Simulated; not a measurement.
**Sc_i (4-fold void) in MgSc2S4 (Fd-3m), charge +1**

Aim: the structure, spin and electronic states of Sc_i (4-fold void) in MgSc2S4 (Fd-3m) with charge +1. The model is a cell of 56 host atoms with 1 Sc put in.

Method: plane-wave PAW DFT, PBEsol; relaxation and single points of a defect supercell at fixed charge in a uniform background.

### Step 1. Starting point

The cell holds 57 atoms: 8 Mg, 17 Sc and 32 S. Its edges and angles: a = 10.581 Å, b = 10.581 Å, c = 10.581 Å, α = 90.0°, β = 90.0°, γ = 90.0°. It derives from MgSc2S4 (space group Fd-3m). Nearest the centre at fractional (0.162, 0.125, 0.088): Sc57 at 0.00 Å, Mg1 at 2.36 Å, Mg5 at 2.36 Å, S25 at 2.36 Å, S49 at 2.36 Å, S53 at 2.79 Å, S46 at 2.79 Å, S37 at 3.16 Å. The cell carries charge +1.

Known beforehand: the electronic dielectric constant, 6.61, and the static one, 15.67, from a response run on this crystal (DFPT, PBEsol) at that run's own cell.

The cell's shortest repeat is 10.6 Å.

### Step 2. Relaxing the atoms, PBEsol

Each atom starts 0.05 Å or so off its site in a random direction: a symmetric start keeps its symmetry, and would miss off-centre moves and Jahn–Teller distortions. Forces are taken at one point at (¼, ¼, ¼). The cell holds 1 electron fewer than the neutral one, with a uniform background that keeps it neutral on the whole.

qp1.relax/input.yaml

```yaml
crystal:
  lattice:
    - [10.58071308, 0.0, 0.0]
    - [0.0, 10.58071308, 0.0]
    - [0.0, 0.0, 10.58071308]
  atoms:
    - { symbol: Mg, position: [0.0, 0.0, 0.0] }
    - { symbol: Mg, position: [0.0, 0.5, 0.5] }
    - { symbol: Mg, position: [0.5, 0.0, 0.5] }
    - { symbol: Mg, position: [0.5, 0.5, 0.0] }
    - { symbol: Mg, position: [0.25, 0.25, 0.25] }
    - { symbol: Mg, position: [0.25, 0.75, 0.75] }
    - { symbol: Mg, position: [0.75, 0.25, 0.75] }
    - { symbol: Mg, position: [0.75, 0.75, 0.25] }
    - { symbol: Sc, position: [0.125, 0.125, 0.625] }
    - { symbol: Sc, position: [0.125, 0.625, 0.125] }
    - { symbol: Sc, position: [0.625, 0.125, 0.125] }
    - { symbol: Sc, position: [0.625, 0.625, 0.625] }
    - { symbol: Sc, position: [0.375, 0.375, 0.625] }
    - { symbol: Sc, position: [0.375, 0.875, 0.125] }
    - { symbol: Sc, position: [0.875, 0.375, 0.125] }
    - { symbol: Sc, position: [0.875, 0.875, 0.625] }
    - { symbol: Sc, position: [0.375, 0.125, 0.875] }
    - { symbol: Sc, position: [0.375, 0.625, 0.375] }
    - { symbol: Sc, position: [0.875, 0.125, 0.375] }
    - { symbol: Sc, position: [0.875, 0.625, 0.875] }
    - { symbol: Sc, position: [0.125, 0.375, 0.875] }
    - { symbol: Sc, position: [0.125, 0.875, 0.375] }
    - { symbol: Sc, position: [0.625, 0.375, 0.375] }
    - { symbol: Sc, position: [0.625, 0.875, 0.875] }
    - { symbol: S, position: [0.38308278, 0.11691722, 0.11691722] }
    - { symbol: S, position: [0.38308278, 0.61691722, 0.61691722] }
    - { symbol: S, position: [0.88308278, 0.11691722, 0.61691722] }
    - { symbol: S, position: [0.88308278, 0.61691722, 0.11691722] }
    - { symbol: S, position: [0.36691722, 0.36691722, 0.86691722] }
    - { symbol: S, position: [0.36691722, 0.86691722, 0.36691722] }
    - { symbol: S, position: [0.86691722, 0.36691722, 0.36691722] }
    - { symbol: S, position: [0.86691722, 0.86691722, 0.86691722] }
    - { symbol: S, position: [0.36691722, 0.13308278, 0.63308278] }
    - { symbol: S, position: [0.36691722, 0.63308278, 0.13308278] }
    - { symbol: S, position: [0.86691722, 0.13308278, 0.13308278] }
    - { symbol: S, position: [0.86691722, 0.63308278, 0.63308278] }
    - { symbol: S, position: [0.11691722, 0.11691722, 0.38308278] }
    - { symbol: S, position: [0.11691722, 0.61691722, 0.88308278] }
    - { symbol: S, position: [0.61691722, 0.11691722, 0.88308278] }
    - { symbol: S, position: [0.61691722, 0.61691722, 0.38308278] }
    - { symbol: S, position: [0.38308278, 0.38308278, 0.38308278] }
    - { symbol: S, position: [0.38308278, 0.88308278, 0.88308278] }
    - { symbol: S, position: [0.88308278, 0.38308278, 0.88308278] }
    - { symbol: S, position: [0.88308278, 0.88308278, 0.38308278] }
    - { symbol: S, position: [0.13308278, 0.36691722, 0.63308278] }
    - { symbol: S, position: [0.13308278, 0.86691722, 0.13308278] }
    - { symbol: S, position: [0.63308278, 0.36691722, 0.13308278] }
    - { symbol: S, position: [0.63308278, 0.86691722, 0.63308278] }
    - { symbol: S, position: [0.13308278, 0.13308278, 0.86691722] }
    - { symbol: S, position: [0.13308278, 0.63308278, 0.36691722] }
    - { symbol: S, position: [0.63308278, 0.13308278, 0.36691722] }
    - { symbol: S, position: [0.63308278, 0.63308278, 0.86691722] }
    - { symbol: S, position: [0.11691722, 0.38308278, 0.11691722] }
    - { symbol: S, position: [0.11691722, 0.88308278, 0.61691722] }
    - { symbol: S, position: [0.61691722, 0.38308278, 0.61691722] }
    - { symbol: S, position: [0.61691722, 0.88308278, 0.11691722] }
    - { symbol: Sc, position: [0.161988, 0.125, 0.088012] }
  host:
    repeats: [1, 1, 1]
    atoms:
      - { symbol: Mg, position: [0.0, 0.0, 0.0] }
      - { symbol: Mg, position: [0.0, 0.5, 0.5] }
      # ... 54 more atoms of the perfect host
total_charge: 1
basis:
  ecutwfc: 420
  xc_grid: 2
hamiltonian:
  xc: pbesol
kpoints:
  mp_grid: { grid: [1, 1, 1], shift: [0.25, 0.25, 0.25] }
scf:
  occupations: { method: fixed }
  max_iter: 60
output:
  forces: true
  charged_corrections:
    epsilon: 6.61
    static_epsilon: 15.67
    defect_position: [0.161988, 0.125, 0.088012]
relax:
  f_tol: 0.02
  max_steps: 80
  random_displacement: { amplitude: 0.05, seed: 6407 }
checkpoint:
  write: "../qp1.relax.run"
  compress: false
  write_wavefunctions: true
  write_every: 100000
```

Launch:

```bash
> dft run input.yaml --threads 4 --pin off --max-ram 14131MiB --backend cpu --events-out ev --progress --plain --runs-dir out
```

Numbers of over 12 decimals in the logs are rounded to 6 here.

The log of the run:

```text
[... repeated set-up lines and file paths are left out, and long positions are rounded to six places ...]
Engine: dft, aarch64-unknown-linux-gnu
Pseudopotentials: kind: paw
Pseudopotential: Mg, paw, valence charge 10, recommended cutoff 420 eV (normal), Mg.paw
Pseudopotential: Sc, paw, valence charge 11, recommended cutoff 420 eV (normal), Sc.paw
Pseudopotential: S, paw, valence charge 6, recommended cutoff 420 eV (normal), S.paw
Functional definition: PBEsol
  exchange = pbesol_x
  correlation = pbesol_c
Crystal: 57 atoms, lattice volume = 1184.527 Å³
Basis set: ecut = 420 eV, 23031 PW (Γ), exchange–correlation on 144×144×144 points (8 copies of the dense FFT grid, shifted against one another)
Bands: 286, of which v1, the nominal top of the filled ones, is band 229 counted from 1 (228 counted from 0)
Symmetry: 1 space group operations
k-points: 1
Non-local potential: Mg, projectors of the file, l = 0: 3, l = 1: 2, l = 2: 1
Non-local potential: Sc, projectors of the file, l = 0: 3, l = 1: 2, l = 2: 3, l = 3: 1
Non-local potential: S, projectors of the file, l = 0: 2, l = 1: 2, l = 2: 2
PAW form: soft (Blöchl's): semilocal exchange-correlation on the pseudo side does not see the compensation charge
PAW frozen core: Mg, regenerated for the run's functional, and the local potential with it (the file was generated under x = pbe(κ = 0.804, μ = 0.219515), c = pbe(β = 0.066725))
PAW frozen core: Sc, regenerated for the run's functional, and the local potential with it (the file was generated under x = pbe(κ = 0.804, μ = 0.219515), c = pbe(β = 0.066725))
PAW frozen core: S, regenerated for the run's functional, and the local potential with it (the file was generated under x = pbe(κ = 0.804, μ = 0.219515), c = pbe(β = 0.066725))
PAW one-centre angular grid: Mg, 110 points (default); XC on 64 Gauss nodes
PAW one-centre angular grid: Sc, 590 points (default); XC on 64 Gauss nodes
PAW one-centre angular grid: S, 110 points (default); XC on 64 Gauss nodes
Initial density: superposition of atomic densities (neutral atoms scaled as one to the charged cell's electrons: chi_scale 0, normalization atom), corrected by the library's trained network
Initial wavefunctions: pseudopotential atomic-orbital guess
Functional: x = pbesol(κ = 0.804, μ = 0.123457), c = pbesol(β = 0.046)
SCF iter   1: F=—  HF=-79614.312769 eV  |F-HF|=—  |Δ(HF+E_count)|=         —  Δρ=7.96e-3  dr2=1.45e0  ethr=1.77e-3  ⟨swp⟩=5.0  Hψ=782  notcnv=0  defer=55
preconditioner: auto → Resta (q_TF=auto, 2.329 Å⁻¹)  ε∞=6.4  [insulator: Δε(μ)=0.412 eV  Ē_g=7.433 eV  n_scr=250 (ndim 8)  ℏωp=17.3 eV  f_vac=0.022  ε∞_Penn≈6.4]
SCF iter   2: F=—  HF=-79614.040817 eV  |F-HF|=—  |Δ(HF+E_count)|=   2.72e-1  Δρ=3.13e-3  dr2=1.87e-1  ethr=3.17e-4  ⟨swp⟩=3.0  Hψ=515  notcnv=0  defer=55
SCF iter   3: F=—  HF=-79614.017159 eV  |F-HF|=—  |Δ(HF+E_count)|=   2.37e-2  Δρ=1.97e-3  dr2=6.78e-2  ethr=4.08e-5  ⟨swp⟩=3.0  Hψ=449  notcnv=0  defer=55
SCF iter   4: F=—  HF=-79614.007829 eV  |F-HF|=—  |Δ(HF+E_count)|=   9.33e-3  Δρ=7.70e-4  dr2=1.31e-2  ethr=1.48e-5  ⟨swp⟩=3.0  Hψ=446  notcnv=0  defer=55
SCF iter   5: F=—  HF=-79614.005786 eV  |F-HF|=—  |Δ(HF+E_count)|=   2.04e-3  Δρ=2.18e-4  dr2=7.63e-4  ethr=2.85e-6  ⟨swp⟩=2.0  Hψ=444  notcnv=0  defer=55
SCF iter   6: F=—  HF=-79614.006449 eV  |F-HF|=—  |Δ(HF+E_count)|=   6.63e-4  Δρ=1.02e-4  dr2=2.68e-4  ethr=1.67e-7  ⟨swp⟩=2.0  Hψ=498  notcnv=0  defer=55
SCF iter   7: F=—  HF=-79614.006422 eV  |F-HF|=—  |Δ(HF+E_count)|=   2.61e-5  Δρ=3.17e-5  dr2=1.32e-5  ethr=5.84e-8  ⟨swp⟩=2.0  Hψ=448  notcnv=0  defer=55
SCF iter   8: F=-79614.006427 eV  HF=-79614.006427 eV  |F-HF|=1.49e-7  |Δ(HF+E_count)|=   4.62e-6  Δρ=8.29e-6  dr2=1.36e-6  ethr=2.18e-9  ⟨swp⟩=4.0  Hψ=888  notcnv=0
SCF 1 converged in 8 iterations: F = -79614.006427 eV  dr2 = 1.36e-6
  greatest PAW one-centre occupation: 1.000 electrons in one spin orbital (limit 2), on the Mg atom at site 4 (counted from 0), in its partial waves of l = 0
relax step   1: F+E_penalty+E_count = -79614.00642689 eV  Δ(F+E_penalty+E_count) = +0.000e0 eV  max|allowed force component| = 2.770e0 eV/Å  Δτ_max = 0.0000 Å  (8 SCF iters, dr2 threshold 1.00e-5 eV, accepted)
[... the SCF cycles and remarks between the steps are left out from here to the last step ...]
relax step   2: F+E_penalty+E_count = -79616.10053212 eV  Δ(F+E_penalty+E_count) = -2.094e0 eV  max|allowed force component| = 1.294e0 eV/Å  Δτ_max = 0.1947 Å  (7 SCF iters, dr2 threshold 1.00e-4 eV, accepted)
relax step   3: F+E_penalty+E_count = -79616.87809483 eV  Δ(F+E_penalty+E_count) = -7.776e-1 eV  max|allowed force component| = 4.599e-1 eV/Å  Δτ_max = 0.1948 Å  (6 SCF iters, dr2 threshold 1.00e-4 eV, accepted)
relax step   4: F+E_penalty+E_count = -79617.01062445 eV  Δ(F+E_penalty+E_count) = -1.325e-1 eV  max|allowed force component| = 1.061e-1 eV/Å  Δτ_max = 0.1596 Å  (7 SCF iters, dr2 threshold 2.67e-5 eV, accepted)
relax step   5: F+E_penalty+E_count = -79617.02280987 eV  Δ(F+E_penalty+E_count) = -1.219e-2 eV  max|allowed force component| = 8.838e-3 eV/Å  Δτ_max = 0.0471 Å  (7 SCF iters, dr2 threshold 7.03e-7 eV, accepted)
iter 1 solved again at ethr=1.62e-10 eV; its pass at ethr=3.10e-3 eV (dr2=7.41e-7 eV) is discarded
SCF iter   1: F=—  HF=-79617.022819 eV  |F-HF|=—  |Δ(HF+E_count)|=         —  Δρ=5.53e-6  dr2=7.42e-7  ethr=1.62e-10  ⟨swp⟩=1.0  Hψ=698  notcnv=0  defer=52
SCF iter   2: F=—  HF=-79617.022810 eV  |F-HF|=—  |Δ(HF+E_count)|=   9.27e-6  Δρ=2.70e-6  dr2=2.23e-7  ethr=1.62e-10  ⟨swp⟩=3.0  Hψ=461  notcnv=0  defer=52
SCF iter   3: F=—  HF=-79617.022810 eV  |F-HF|=—  |Δ(HF+E_count)|=   5.98e-8  Δρ=1.82e-6  dr2=1.08e-7  ethr=2.18e-11  ⟨swp⟩=4.0  Hψ=855  notcnv=0
SCF iter   4: F=-79617.022810 eV  HF=-79617.022810 eV  |F-HF|=8.20e-8  |Δ(HF+E_count)|=   7.57e-8  Δρ=1.87e-6  dr2=9.94e-8  ethr=2.18e-11  ⟨swp⟩=4.0  Hψ=844  notcnv=0
SCF 6 converged in 4 iterations: F = -79617.022810 eV  dr2 = 9.94e-8
relax step   6: F+E_penalty+E_count = -79617.02281014 eV  Δ(F+E_penalty+E_count) = -2.692e-7 eV  max|allowed force component| = 8.844e-3 eV/Å  Δτ_max = 0.0000 Å  (4 SCF iters, accepted)
NSCF: frozen V_eff on 1 k-points
the band table was solved once a step of the walk had ended and its energy, with any forces and stress, was formed, with the checks that follow a solve (1215 applications of the Hamiltonian). They found nothing against the state; [...]
SCF converged after 4 iterations
Free energy (F): -79617.022810 eV
Harris-Foulkes:  -79617.022810 eV  (|F-HF|=8.20e-8)
Internal energy: -79617.022810 eV  (E = F + TS)
E sigma→0 (E₀):  -79617.022810 eV
Fermi energy:    7.711693 eV
--- Per-component energies (eV) ---
  E_band       = -5893.685328
  E_kinetic    = 8498.895244
  E_local      = -34153.252411  (includes V_loc(G=0)·N_el)
  E_nonlocal   = 3058.537765
  E_hartree    = 12172.253696
  E_xc         = -5096.371513
  E_vxc        = -5324.004821  (∫ρ·V_xc dr)
  E_paw        = -36772.564519  (= ΣΔE_a)
  E_vpaw       = -2318.371950  (= ΣTr[D̂ρ^β])
  E_aug_tail   = 0.000201  (compensation charges beyond the density's cutoff)
  E_ewald      = -27329.167975
  E_core_change = 4.646701  (= ΣΔE_core)
  E_smearing   = -0.000000  (= −TS)
  E_closure    = -0.000000  (closes the sum)
  E_deformation_potential = 13.851347  (in the stress; not in F)
  Σ components = -79617.022810   (vs F -79617.022810, Δ=0.00e0)
--- Forces (eV/Å), atoms counted from 1 ---
  atom   1  Mg     0.00289692     0.00142435    -0.00172930
  atom   2  Mg     0.00048688    -0.00029414    -0.00045287
  [... 2 atoms left out ...]
  atom   5  Mg     0.00201488     0.00048637    -0.00379641
  [... 11 atoms left out ...]
  atom  17  Sc    -0.00180104     0.00000348     0.00003378
  [... 7 atoms left out ...]
  atom  25  S      0.00783684    -0.00207560    -0.00238173
  [... 9 atoms left out ...]
  atom  35  S     -0.00349592    -0.00201057    -0.00385215
  [... 1 atom left out ...]
  atom  37  S      0.00032363     0.00046266     0.00637489
  [... 8 atoms left out ...]
  atom  46  S      0.00557521    -0.00799035    -0.00041602
  [... 2 atoms left out ...]
  atom  49  S      0.00454976    -0.00007617    -0.00449326
  [... 3 atoms left out ...]
  atom  53  S     -0.00160744     0.00817521     0.00111815
  [... 3 atoms left out ...]
  atom  57  Sc    -0.00696519    -0.00268772    -0.00062074
  max |Σ_I F_I| component: 3.99e-5 eV/Å
--- Charged-cell corrections in eV (Makov–Payne, q = +1.000 e, ε = 15.670) ---
  F (periodic)     = -79617.022810  (uncorrected; the corrections below are reported, never added to it)
  E_corr1          = +0.123209  (monopole, q²α_M/2εL)
  F Makov-Payne    = -79616.899601  (F + E_corr1; no measured alignment; for a localised charge, not one spread in a band: unchecked)
  no potential alignment in this run, which stands beside a crystal: run the host's input off dft write-host-input, and read the two finished runs by dft place-levels (neither reads a slab, a wire or a sheet, whose cell leaves a vacuum)
--- Band table (eV) ---
  k-point 0: bands = ["-68.2494", "-68.2489", "-67.9994", "-67.9991", [... 278 left out ...] "10.2450", "10.3257", "10.3262", "10.3365"]
--- Relaxed structure (6 steps of the walk, 6 accepted, 0 SCFs on fresh bases) ---
  F+E_penalty+E_count = -79617.02281014 eV   max|allowed force component| = 8.844e-3 eV/Å
  atoms:
    - { symbol: Mg, position: [-0.025121, -0.025401, -0.025589] }
    - { symbol: Mg, position: [0.004679, 0.501009, 0.500496] }
    [... 2 atoms left out ...]
    - { symbol: Mg, position: [0.275570, 0.275261, 0.275131] }
    [... 11 atoms left out ...]
    - { symbol: Sc, position: [0.375181, 0.124873, 0.874816] }
    [... 7 atoms left out ...]
    - { symbol: S, position: [0.373694, 0.122664, 0.122145] }
    [... 9 atoms left out ...]
    - { symbol: S, position: [0.877417, 0.127468, 0.126909] }
    [... 1 atom left out ...]
    - { symbol: S, position: [0.123168, 0.122299, 0.372571] }
    [... 8 atoms left out ...]
    - { symbol: S, position: [0.127955, 0.876781, 0.126763] }
    [... 2 atoms left out ...]
    - { symbol: S, position: [0.127814, 0.127173, 0.876265] }
    [... 3 atoms left out ...]
    - { symbol: S, position: [0.123300, 0.373045, 0.121909] }
    [... 3 atoms left out ...]
    - { symbol: Sc, position: [0.125714, 0.124924, 0.124345] }
```

The job ended after 95 s (4 threads of Arm Neoverse V1, shared host; peak memory 2.1 GiB; 6.1 min of CPU time).

Relaxation path:

```tsv
step	energy less that of the first step (eV)	largest force component (eV/Å)
1	0.0000	2.7703
2	-2.0941	1.2941
3	-2.8717	0.4599
4	-3.0042	0.1061
5	-3.0164	0.0088
6	-3.0164	0.0088
```

The atoms that moved most (Å, from the sites as typed, ahead of the random displacement):

```tsv
atom	dx	dy	dz	length
Sc57	-0.383	0.000	0.384	0.542
Mg5	0.271	0.268	0.265	0.465
Mg1	-0.265	-0.268	-0.271	0.464
S41	0.175	0.166	0.160	0.289
S32	-0.159	-0.167	-0.175	0.289
S37	0.067	0.058	-0.112	0.143
S35	0.112	-0.058	-0.066	0.142
Sc23	0.132	0.033	0.027	0.138
```

The largest force component ends at 0.0088 eV/Å, within the tolerance of 0.02 eV/Å. The energy fell by 3.02 eV, counted from the randomly displaced start.

Neighbours of Sc57 at the end:

```tsv
atom	distance (Å)
S25	2.624
S49	2.625
S53	2.626
S46	2.626
S37	2.627
S35	2.627
Mg5	2.755
Mg1	2.756
```

(Continued in part 2 of 2.)

[Logs are printed without paths, hosts, clocks, repeated set-up lines and the standing remarks that a program may print on its own settings, such as how far it seeks lower states.]

[Hosts, paths, dates, database ids (printed as entryN), source tags and the programs' standing remarks are cut or masked in the printed files.]

[A defect's name tells the site on which it was built; relaxed atoms can leave that site.]

[For some hosts the program warned that the k-mesh of the response run may be too coarse for force constants and the static dielectric constant; such warnings are not shown here.]
